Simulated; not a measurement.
# Charge state 0 of V_Mg in MgF2 (P4_2/mnm)

How does the lattice of MgF2 (P4_2/mnm) respond to V_Mg at charge 0, and which states lie at the filling edge? The model is a cell of 72 host atoms with 1 Mg taken out.

Calculated with an electronic-structure code; plane-wave PAW DFT, PBEsol and r2SCAN; relaxation and single points of a defect supercell.

## (1) Set-up

The cell holds 71 atoms: 23 Mg and 48 F. Its edges and angles: a = 9.279 Å, b = 9.279 Å, c = 9.191 Å, α = 90.0°, β = 90.0°, γ = 90.0°. It derives from MgF2 (space group P4_2/mnm). Nearest the centre at fractional (0.500, 0.500, 0.667): F15 at 1.99 Å, F70 at 1.99 Å, F48 at 2.00 Å, F28 at 2.00 Å, F54 at 2.00 Å, F34 at 2.00 Å, Mg62 at 3.06 Å, Mg56 at 3.06 Å.

Known beforehand: the electronic dielectric constant, (2.03, 2.03, 2.06), and the static one, (5.73, 5.73, 4.84), from a response run on this crystal (DFPT, PBEsol) at that run's own cell.

The cell's shortest repeat is 9.2 Å.

The run is spin-polarised, with the moment locked to 2 μB.

## (2) Relaxing the atoms, PBEsol

Each atom starts 0.05 Å or so off its site in a random direction: a symmetric start keeps its symmetry, and would miss off-centre moves and Jahn–Teller distortions. Forces are taken at one point at (¼, ¼, ¼). The moment is locked at 2 μB to get this spin state; other moments, where tried, are runs of their own.

The input, q0_M2.relax/input.yaml:

```yaml
crystal:
  lattice:
    - [9.27873723, 0.0, 0.0]
    - [0.0, 9.27873723, 0.0]
    - [0.0, 0.0, 9.19092355]
  atoms:
    - { symbol: Mg, position: [0.25, 0.25, 0.16666667] }
    - { symbol: Mg, position: [0.0, 0.0, 0.0] }
    - { symbol: F, position: [0.34826869, 0.34826869, 0.0] }
    - { symbol: F, position: [0.40173131, 0.09826869, 0.16666667] }
    - { symbol: F, position: [0.15173131, 0.15173131, 0.0] }
    - { symbol: F, position: [0.09826869, 0.40173131, 0.16666667] }
    - { symbol: Mg, position: [0.25, 0.25, 0.5] }
    - { symbol: Mg, position: [0.0, 0.0, 0.33333333] }
    - { symbol: F, position: [0.34826869, 0.34826869, 0.33333333] }
    - { symbol: F, position: [0.40173131, 0.09826869, 0.5] }
    - { symbol: F, position: [0.15173131, 0.15173131, 0.33333333] }
    - { symbol: F, position: [0.09826869, 0.40173131, 0.5] }
    - { symbol: Mg, position: [0.25, 0.25, 0.83333333] }
    - { symbol: Mg, position: [0.0, 0.0, 0.66666667] }
    - { symbol: F, position: [0.34826869, 0.34826869, 0.66666667] }
    - { symbol: F, position: [0.40173131, 0.09826869, 0.83333333] }
    - { symbol: F, position: [0.15173131, 0.15173131, 0.66666667] }
    - { symbol: F, position: [0.09826869, 0.40173131, 0.83333333] }
    - { symbol: Mg, position: [0.25, 0.75, 0.16666667] }
    - { symbol: Mg, position: [0.0, 0.5, 0.0] }
    - { symbol: F, position: [0.34826869, 0.84826869, 0.0] }
    - { symbol: F, position: [0.40173131, 0.59826869, 0.16666667] }
    - { symbol: F, position: [0.15173131, 0.65173131, 0.0] }
    - { symbol: F, position: [0.09826869, 0.90173131, 0.16666667] }
    - { symbol: Mg, position: [0.25, 0.75, 0.5] }
    - { symbol: Mg, position: [0.0, 0.5, 0.33333333] }
    - { symbol: F, position: [0.34826869, 0.84826869, 0.33333333] }
    - { symbol: F, position: [0.40173131, 0.59826869, 0.5] }
    - { symbol: F, position: [0.15173131, 0.65173131, 0.33333333] }
    - { symbol: F, position: [0.09826869, 0.90173131, 0.5] }
    - { symbol: Mg, position: [0.25, 0.75, 0.83333333] }
    - { symbol: Mg, position: [0.0, 0.5, 0.66666667] }
    - { symbol: F, position: [0.34826869, 0.84826869, 0.66666667] }
    - { symbol: F, position: [0.40173131, 0.59826869, 0.83333333] }
    - { symbol: F, position: [0.15173131, 0.65173131, 0.66666667] }
    - { symbol: F, position: [0.09826869, 0.90173131, 0.83333333] }
    - { symbol: Mg, position: [0.75, 0.25, 0.16666667] }
    - { symbol: Mg, position: [0.5, 0.0, 0.0] }
    - { symbol: F, position: [0.84826869, 0.34826869, 0.0] }
    - { symbol: F, position: [0.90173131, 0.09826869, 0.16666667] }
    - { symbol: F, position: [0.65173131, 0.15173131, 0.0] }
    - { symbol: F, position: [0.59826869, 0.40173131, 0.16666667] }
    - { symbol: Mg, position: [0.75, 0.25, 0.5] }
    - { symbol: Mg, position: [0.5, 0.0, 0.33333333] }
    - { symbol: F, position: [0.84826869, 0.34826869, 0.33333333] }
    - { symbol: F, position: [0.90173131, 0.09826869, 0.5] }
    - { symbol: F, position: [0.65173131, 0.15173131, 0.33333333] }
    - { symbol: F, position: [0.59826869, 0.40173131, 0.5] }
    - { symbol: Mg, position: [0.75, 0.25, 0.83333333] }
    - { symbol: Mg, position: [0.5, 0.0, 0.66666667] }
    - { symbol: F, position: [0.84826869, 0.34826869, 0.66666667] }
    - { symbol: F, position: [0.90173131, 0.09826869, 0.83333333] }
    - { symbol: F, position: [0.65173131, 0.15173131, 0.66666667] }
    - { symbol: F, position: [0.59826869, 0.40173131, 0.83333333] }
    - { symbol: Mg, position: [0.75, 0.75, 0.16666667] }
    - { symbol: Mg, position: [0.5, 0.5, 0.0] }
    - { symbol: F, position: [0.84826869, 0.84826869, 0.0] }
    - { symbol: F, position: [0.90173131, 0.59826869, 0.16666667] }
    - { symbol: F, position: [0.65173131, 0.65173131, 0.0] }
    - { symbol: F, position: [0.59826869, 0.90173131, 0.16666667] }
    - { symbol: Mg, position: [0.75, 0.75, 0.5] }
    - { symbol: Mg, position: [0.5, 0.5, 0.33333333] }
    - { symbol: F, position: [0.84826869, 0.84826869, 0.33333333] }
    - { symbol: F, position: [0.90173131, 0.59826869, 0.5] }
    - { symbol: F, position: [0.65173131, 0.65173131, 0.33333333] }
    - { symbol: F, position: [0.59826869, 0.90173131, 0.5] }
    - { symbol: Mg, position: [0.75, 0.75, 0.83333333] }
    - { symbol: F, position: [0.84826869, 0.84826869, 0.66666667] }
    - { symbol: F, position: [0.90173131, 0.59826869, 0.83333333] }
    - { symbol: F, position: [0.65173131, 0.65173131, 0.66666667] }
    - { symbol: F, position: [0.59826869, 0.90173131, 0.83333333] }
  host:
    repeats: [2, 2, 3]
    atoms:
      - { symbol: Mg, position: [0.5, 0.5, 0.5] }
      - { symbol: Mg, position: [0.0, 0.0, 0.0] }
      - { symbol: F, position: [0.69653738, 0.69653738, 0.0] }
      - { symbol: F, position: [0.80346262, 0.19653738, 0.5] }
      - { symbol: F, position: [0.30346262, 0.30346262, 0.0] }
      - { symbol: F, position: [0.19653738, 0.80346262, 0.5] }
basis:
  ecutwfc: 420
  xc_grid: 2
hamiltonian:
  xc: pbesol
  pseudopotentials: { kind: paw, paw: { folder: soft_1 }, xc_functional: pbe }
kpoints:
  mp_grid: { grid: [1, 1, 1], shift: [0.25, 0.25, 0.25] }
magnetization:
  spin_polarized: true
  initial_magnetization: 2
  spin_locking: { lock_magnetization: hard }
scf:
  occupations: { method: fixed }
  max_iter: 80
output:
  forces: true
  charged_corrections:
    epsilon: [2.03, 2.03, 2.06]
    static_epsilon: [5.73, 5.73, 4.84]
    defect_position: [0.5, 0.5, 0.666667]
relax:
  f_tol: 0.02
  max_steps: 80
  random_displacement: { amplitude: 0.05, seed: 6146 }
checkpoint:
  write: "../q0_M2.relax.run"
  compress: false
  write_wavefunctions: true
  write_every: 100000
```

Run with:

```console
$ dft run input.yaml --threads 4 --pin off --max-ram 15073MiB --backend cpu --events-out ev --progress --plain --runs-dir out
```

Numbers of over 12 decimals in the logs are rounded to 6 here.

The program printed:

```text
[... repeated set-up lines and file paths are left out, and long positions are rounded to six places ...]
Engine: dft, aarch64-unknown-linux-gnu
Pseudopotentials: kind: paw
Pseudopotential: Mg, paw, valence charge 10, recommended cutoff 420 eV (normal), soft_1/Mg.paw
Pseudopotential: F, paw, valence charge 7, recommended cutoff 420 eV (normal), soft_1/F.paw
Functional definition: PBEsol
  exchange = pbesol_x
  correlation = pbesol_c
Crystal: 71 atoms, lattice volume = 791.292 Å³
Basis set: ecut = 420 eV, 15483 PW (Γ), exchange–correlation on 128×128×128 points (8 copies of the dense FFT grid, shifted against one another)
Bands: 355, of which v1, the nominal top of the filled ones, is band 283 counted from 1 (282 counted from 0)
Symmetry: 1 space group operations
k-points: 1
Non-local potential: Mg, projectors of the file, l = 0: 3, l = 1: 2, l = 2: 1
Non-local potential: F, projectors of the file, l = 0: 2, l = 1: 2, l = 2: 1
PAW form: soft (Blöchl's): semilocal exchange-correlation on the pseudo side does not see the compensation charge
PAW frozen core: Mg, regenerated for the run's functional, and the local potential with it (the file was generated under x = pbe(κ = 0.804, μ = 0.219515), c = pbe(β = 0.066725))
PAW frozen core: F, regenerated for the run's functional, and the local potential with it (the file was generated under x = pbe(κ = 0.804, μ = 0.219515), c = pbe(β = 0.066725))
PAW one-centre angular grid: Mg, 110 points (default); XC on 64 Gauss nodes
PAW one-centre angular grid: F, 110 points (default); XC on 64 Gauss nodes
Initial density: superposition of atomic densities (chi_scale 0.1, normalization cell, long waves kept (reshape's long-wave potential 0.65 eV rms))
Starting moments: Σ|m| = 2 μB on 71 of 71 sites
Initial wavefunctions: pseudopotential atomic-orbital guess
Functional: x = pbesol(κ = 0.804, μ = 0.123457), c = pbesol(β = 0.046)
SCF iter   1: F=—  HF=-82532.799232 eV  |F-HF|=—  |Δ(HF+E_count)|=         —  Δρ=6.65e-2 (↑5.55e-2 ↓6.65e-2)  dr2=8.42e1  dr2_m=1.42e0  M=2.000 μB ∫|m|=2.142 μB  β_m=0.30  ethr=3.10e-3  ⟨swp⟩=5.0  Hψ=2106  notcnv=0  defer=136
preconditioner: auto → Resta (q_TF=auto, 2.580 Å⁻¹)  ε∞=3.0  [insulator: Δε(μ)=0.070 eV  Ē_g=18.072 eV  n_scr=250 (ndim 8)  ℏωp=25.8 eV  f_vac=0.011  ε∞_Penn≈3.0]
spin=Collinear: Resta preconditioning applied to the charge; magnetization (m = ρ↑ − ρ↓) channel mixes plain (no charge-response kernel on spin).
SCF iter   2: F=—  HF=-82515.293993 eV  |F-HF|=—  |Δ(HF+E_count)|=    1.75e1  Δρ=5.03e-2 (↑3.28e-2 ↓5.03e-2)  dr2=4.41e1  dr2_m=2.24e0  M=2.000 μB ∫|m|=2.170 μB  β_m=0.43  ethr=3.10e-3  ⟨swp⟩=2.0  Hψ=1284  notcnv=0  defer=138
SCF iter   3: F=—  HF=-82510.613420 eV  |F-HF|=—  |Δ(HF+E_count)|=    4.68e0  Δρ=4.40e-2 (↑2.12e-2 ↓4.40e-2)  dr2=2.91e1  dr2_m=2.03e0  M=2.000 μB ∫|m|=2.184 μB  β_m=0.45  ethr=3.10e-3  ⟨swp⟩=2.0  Hψ=1283  notcnv=0  defer=138
SCF iter   4: F=—  HF=-82507.663566 eV  |F-HF|=—  |Δ(HF+E_count)|=    2.95e0  Δρ=4.61e-2 (↑9.86e-3 ↓4.61e-2)  dr2=2.01e1  dr2_m=3.23e0  M=2.000 μB ∫|m|=2.224 μB  β_m=0.45  ethr=3.10e-3  ⟨swp⟩=2.5  Hψ=966  notcnv=0  defer=138
SCF iter   5: F=—  HF=-82506.477255 eV  |F-HF|=—  |Δ(HF+E_count)|=    1.19e0  Δρ=4.91e-2 (↑7.99e-3 ↓4.91e-2)  dr2=2.74e1  dr2_m=3.87e0  M=2.000 μB ∫|m|=2.221 μB  β_m=0.40  ethr=3.10e-3  ⟨swp⟩=2.0  Hψ=1056  notcnv=0  defer=138
SCF iter   6: F=—  HF=-82506.723768 eV  |F-HF|=—  |Δ(HF+E_count)|=   2.47e-1  Δρ=5.17e-2 (↑6.63e-3 ↓5.17e-2)  dr2=2.95e1  dr2_m=4.17e0  M=2.000 μB ∫|m|=2.252 μB  β_m=0.29  ethr=3.10e-3  ⟨swp⟩=2.0  Hψ=959  notcnv=0  defer=138
SCF iter   7: F=—  HF=-82505.798013 eV  |F-HF|=—  |Δ(HF+E_count)|=   9.26e-1  Δρ=4.69e-2 (↑5.08e-3 ↓4.69e-2)  dr2=2.39e1  dr2_m=3.65e0  M=2.000 μB ∫|m|=2.228 μB  β_m=0.65  ethr=3.10e-3  ⟨swp⟩=2.5  Hψ=598  notcnv=0  defer=139
SCF iter   8: F=—  HF=-82505.158077 eV  |F-HF|=—  |Δ(HF+E_count)|=   6.40e-1  Δρ=3.83e-2 (↑3.07e-3 ↓3.83e-2)  dr2=1.55e1  dr2_m=2.50e0  M=2.000 μB ∫|m|=2.204 μB  β_m=0.49  ethr=3.10e-3  ⟨swp⟩=1.5  Hψ=760  notcnv=0  defer=137
SCF iter   9: F=—  HF=-82505.017546 eV  |F-HF|=—  |Δ(HF+E_count)|=   1.41e-1  Δρ=3.78e-2 (↑1.72e-3 ↓3.78e-2)  dr2=1.56e1  dr2_m=2.50e0  M=2.000 μB ∫|m|=2.208 μB  β_m=0.33  ethr=2.75e-3  ⟨swp⟩=2.5  Hψ=583  notcnv=0  defer=136
SCF iter  10: F=—  HF=-82505.050977 eV  |F-HF|=—  |Δ(HF+E_count)|=   3.34e-2  Δρ=3.48e-2 (↑1.94e-3 ↓3.48e-2)  dr2=1.30e1  dr2_m=2.13e0  M=2.000 μB ∫|m|=2.193 μB  β_m=0.24  ethr=2.75e-3  ⟨swp⟩=1.5  Hψ=578  notcnv=0  defer=136
SCF iter  11: F=—  HF=-82504.725945 eV  |F-HF|=—  |Δ(HF+E_count)|=   3.25e-1  Δρ=2.26e-2 (↑1.62e-3 ↓2.26e-2)  dr2=5.44e0  dr2_m=8.65e-1  M=2.000 μB ∫|m|=2.150 μB  β_m=0.23  ethr=2.29e-3  ⟨swp⟩=1.5  Hψ=578  notcnv=0  defer=134
SCF iter  12: F=—  HF=-82504.628856 eV  |F-HF|=—  |Δ(HF+E_count)|=   9.71e-2  Δρ=1.23e-2 (↑1.26e-3 ↓1.23e-2)  dr2=1.18e0  dr2_m=2.76e-1  M=2.000 μB ∫|m|=2.119 μB  β_m=0.31  ethr=9.61e-4  ⟨swp⟩=2.0  Hψ=761  notcnv=0  defer=136
SCF iter  13: F=—  HF=-82504.608283 eV  |F-HF|=—  |Δ(HF+E_count)|=   2.06e-2  Δρ=1.28e-2 (↑1.02e-3 ↓1.28e-2)  dr2=1.41e0  dr2_m=3.12e-1  M=2.000 μB ∫|m|=2.119 μB  β_m=0.10  ethr=2.09e-4  ⟨swp⟩=1.5  Hψ=578  notcnv=0  defer=134
[...]
SCF iter  35: F=—  HF=-82504.571256 eV  |F-HF|=—  |Δ(HF+E_count)|=   4.52e-8  Δρ=2.34e-5 (↑1.73e-6 ↓2.34e-5)  dr2=4.28e-6  dr2_m=9.78e-7  M=2.000 μB ∫|m|=2.111 μB  β_m=0.18  ethr=1.77e-9  ⟨swp⟩=2.0  Hψ=1027  notcnv=0
SCF iter  36: F=—  HF=-82504.571256 eV  |F-HF|=—  |Δ(HF+E_count)|=   7.58e-9  Δρ=1.36e-5 (↑1.07e-6 ↓1.36e-5)  dr2=1.44e-6  dr2_m=3.37e-7  M=2.000 μB ∫|m|=2.111 μB  β_m=0.13  ethr=7.56e-10  ⟨swp⟩=2.0  Hψ=1050  notcnv=0
SCF iter  37: F=-82504.571256 eV  HF=-82504.571256 eV  |F-HF|=5.14e-8  |Δ(HF+E_count)|=   3.22e-9  Δρ=3.54e-6 (↑7.76e-7 ↓3.54e-6)  dr2=8.91e-8  dr2_m=2.07e-8  M=2.000 μB ∫|m|=2.111 μB  ethr=2.54e-10  ⟨swp⟩=2.0  Hψ=914  notcnv=0
SCF 1 converged in 37 iterations: F = -82504.571256 eV  dr2 = 8.91e-8
  greatest PAW one-centre occupation: 1.000 electrons in one spin orbital (limit 2), on the Mg atom at site 36 (counted from 0), in its partial waves of l = 0
relax step   1: F+E_penalty+E_count = -82504.57125618 eV  Δ(F+E_penalty+E_count) = +0.000e0 eV  max|allowed force component| = 8.105e-1 eV/Å  Δτ_max = 0.0000 Å  (37 SCF iters, dr2 threshold 1.00e-5 eV, accepted)
[...]
relax step   2: F+E_penalty+E_count = -82505.03437492 eV  Δ(F+E_penalty+E_count) = -4.631e-1 eV  max|allowed force component| = 6.837e-1 eV/Å  Δτ_max = 0.0771 Å  (27 SCF iters, dr2 threshold 4.11e-5 eV, accepted)
relax step   3: F+E_penalty+E_count = -82505.48869735 eV  Δ(F+E_penalty+E_count) = -4.543e-1 eV  max|allowed force component| = 1.204e-1 eV/Å  Δτ_max = 0.1564 Å  (21 SCF iters, dr2 threshold 2.92e-5 eV, accepted)
relax step   4: F+E_penalty+E_count = -82505.49779493 eV  Δ(F+E_penalty+E_count) = -9.098e-3 eV  max|allowed force component| = 2.512e-2 eV/Å  Δτ_max = 0.0268 Å  (23 SCF iters, dr2 threshold 9.06e-7 eV, accepted)
[...]
relax step   5: F+E_penalty+E_count = -82505.49830481 eV  Δ(F+E_penalty+E_count) = -5.099e-4 eV  max|allowed force component| = 1.938e-2 eV/Å  Δτ_max = 0.0134 Å  (27 SCF iters, accepted)
NSCF: frozen V_eff on 1 k-points
the band table was solved once a step of the walk had ended and its energy, with any forces and stress, was formed, with the checks that follow a solve (3033 applications of the Hamiltonian). They found nothing against the state; [...]
SCF converged after 27 iterations
Stability checked in part: among states of this total moment the steps that led to this state did not find it unstable. No probe was made; neither looks for a lower state of another moment (fixed_total_moment; see scf.lower_state_search)
Magnetization: 2.0000 μB (284.0000 up, 282.0000 down)
Absolute magnetization: 2.1233 μB (∫|ρ↑−ρ↓|, with the PAW one-centre terms)
Spin contamination: 0.0020 ħ² per cell (⟨S²⟩ above its minimum at these occupations)
Per-site moments (μB) at R_I (Å): [(-0.000139853, 0.820771), (-3.504636128115635e-5, 0.821650), (0.024668, 0.820797), [... 68 left out ...]
Free energy (F): -82505.498305 eV
Harris-Foulkes:  -82505.498305 eV  (|F-HF|=4.44e-9)
Internal energy: -82505.498305 eV  (E = F + TS)
E sigma→0 (E₀):  -82505.498305 eV
Fermi energy:    1.839097 (↑ 1.734250, ↓ 1.839097) eV
--- Per-component energies (eV) ---
  E_band       = -9714.401275
  E_kinetic    = 11162.363841
  E_local      = -65973.790368  (includes V_loc(G=0)·N_el)
  E_nonlocal   = 8694.112768
  E_hartree    = 23192.600770
  E_xc         = -4274.436884
  E_vxc        = -5520.490897  (∫ρ·V_xc dr)
  E_paw        = -16179.700692  (= ΣΔE_a)
  E_vpaw       = -4461.828353  (= ΣTr[D̂ρ^β])
  E_aug_tail   = 0.029904  (compensation charges beyond the density's cutoff)
  E_ewald      = -39130.068724
  E_core_change = 3.391081  (= ΣΔE_core)
  E_smearing   = -0.000000  (= −TS)
  E_closure    = 0.000000  (closes the sum)
  Σ components = -82505.498305   (vs F -82505.498305, Δ=0.00e0)
--- Forces (eV/Å), atoms counted from 1 ---
  atom   1  Mg    -0.00350264     0.00312097     0.00645390
  atom   2  Mg    -0.00460002    -0.00191399     0.00258767
  [... 12 atoms left out ...]
  atom  15  F      0.00379381    -0.01048582    -0.00780552
  [... 12 atoms left out ...]
  atom  28  F      0.00055434     0.00643522     0.00066186
  [... 4 atoms left out ...]
  atom  33  F     -0.00128695     0.00254226     0.00527461
  atom  34  F     -0.00484109     0.00214415    -0.00218011
  atom  35  F     -0.00099864     0.00077410     0.00176348
  [... 12 atoms left out ...]
  atom  48  F      0.00257991     0.00410868    -0.00309840
  [... 5 atoms left out ...]
  atom  54  F     -0.00612860     0.00200909     0.00474654
  [... 1 atom left out ...]
  atom  56  Mg    -0.00289320    -0.00241232    -0.00284621
  [... 5 atoms left out ...]
  atom  62  Mg    -0.00085035     0.00592091    -0.00121920
  [... 7 atoms left out ...]
  atom  70  F      0.00915317    -0.00635192     0.01251427
  [... 1 atom left out ...]
  max |Σ_I F_I| component: 3.08e-5 eV/Å
--- Band table (eV) ---
  k-point 0 ↑: bands = ["-68.6341", "-68.6337", "-68.6312", "-68.6305", [... 347 left out ...] "17.5718", "17.6234", "17.6783", "17.6868"]
  k-point 0 ↓: bands = ["-68.6342", "-68.6338", "-68.6313", "-68.6307", [... 347 left out ...] "17.5815", "17.6407", "17.6898", "17.6968"]
--- Relaxed structure (5 steps of the walk, 5 accepted, 0 SCFs on fresh bases) ---
  F+E_penalty+E_count = -82505.49830481 eV   max|allowed force component| = 1.938e-2 eV/Å
  atoms:
    - { symbol: Mg, position: [0.249780, 0.250166, 0.166860] }
    - { symbol: Mg, position: [0.000577, 0.000746, 0.000270] }
    [... 12 atoms left out ...]
    - { symbol: F, position: [0.347280, 0.348478, 0.666130] }
    [... 12 atoms left out ...]
    - { symbol: F, position: [0.396135, 0.607535, 0.481476] }
    [... 4 atoms left out ...]
    - { symbol: F, position: [0.346203, 0.852716, 0.666692] }
    - { symbol: F, position: [0.393198, 0.605052, 0.852134] }
    - { symbol: F, position: [0.148784, 0.655349, 0.666605] }
    [... 12 atoms left out ...]
    - { symbol: F, position: [0.607928, 0.395891, 0.481365] }
    [... 5 atoms left out ...]
    - { symbol: F, position: [0.605045, 0.393442, 0.851936] }
    [... 1 atom left out ...]
    - { symbol: Mg, position: [0.500604, 0.500693, -0.001945] }
    [... 5 atoms left out ...]
    - { symbol: Mg, position: [0.500325, 0.500133, 0.335473] }
    [... 7 atoms left out ...]
    - { symbol: F, position: [0.652444, 0.653801, 0.667354] }
    [... 1 atom left out ...]
```

The job ended after 5.3 min (4 threads of Arm Neoverse V1, shared host; peak memory 3.1 GiB).

Relaxation path:

```csv
step,energy less that of the first step (eV),largest force component (eV/Å)
1,0.0000,0.8105
2,-0.4631,0.6837
3,-0.9174,0.1204
4,-0.9265,0.0251
5,-0.9270,0.0194
```

The atoms that moved most (Å, from the sites as typed, ahead of the random displacement, the mean shift of all atoms taken out):

| atom | dx | dy | dz | length |
| --- | --- | --- | --- | --- |
| F48 | 0.085 | -0.061 | -0.171 | 0.201 |
| F34 | -0.084 | 0.056 | 0.173 | 0.200 |
| F54 | 0.058 | -0.084 | 0.171 | 0.199 |
| F28 | -0.056 | 0.079 | -0.170 | 0.196 |
| F47 | 0.035 | -0.040 | -0.008 | 0.054 |
| F39 | 0.042 | -0.031 | 0.007 | 0.052 |
| F29 | -0.038 | 0.033 | -0.007 | 0.051 |
| F21 | -0.029 | 0.040 | 0.007 | 0.050 |

The largest force component ends at 0.0194 eV/Å, within the tolerance of 0.02 eV/Å. The energy fell by 0.93 eV, counted from the randomly displaced start.

The atoms nearest to the centre after the run:

```
atom  distance (Å)
 F15         1.996
 F70         2.009
 F28         2.196
 F54         2.197
 F48         2.199
 F34         2.200
Mg62         3.044
Mg56         3.046
```

(Continued in part 2 of 3.)

[Logs are printed without paths, hosts, clocks, repeated set-up lines and the standing remarks that a program may print on its own settings, such as how far it seeks lower states.]

[Hosts, paths, dates, database ids (printed as entryN), source tags and the programs' standing remarks are cut or masked in the printed files.]

[A defect's name tells the site on which it was built; relaxed atoms can leave that site.]

[For some hosts the program warned that the k-mesh of the response run may be too coarse for force constants and the static dielectric constant; such warnings are not shown here.]
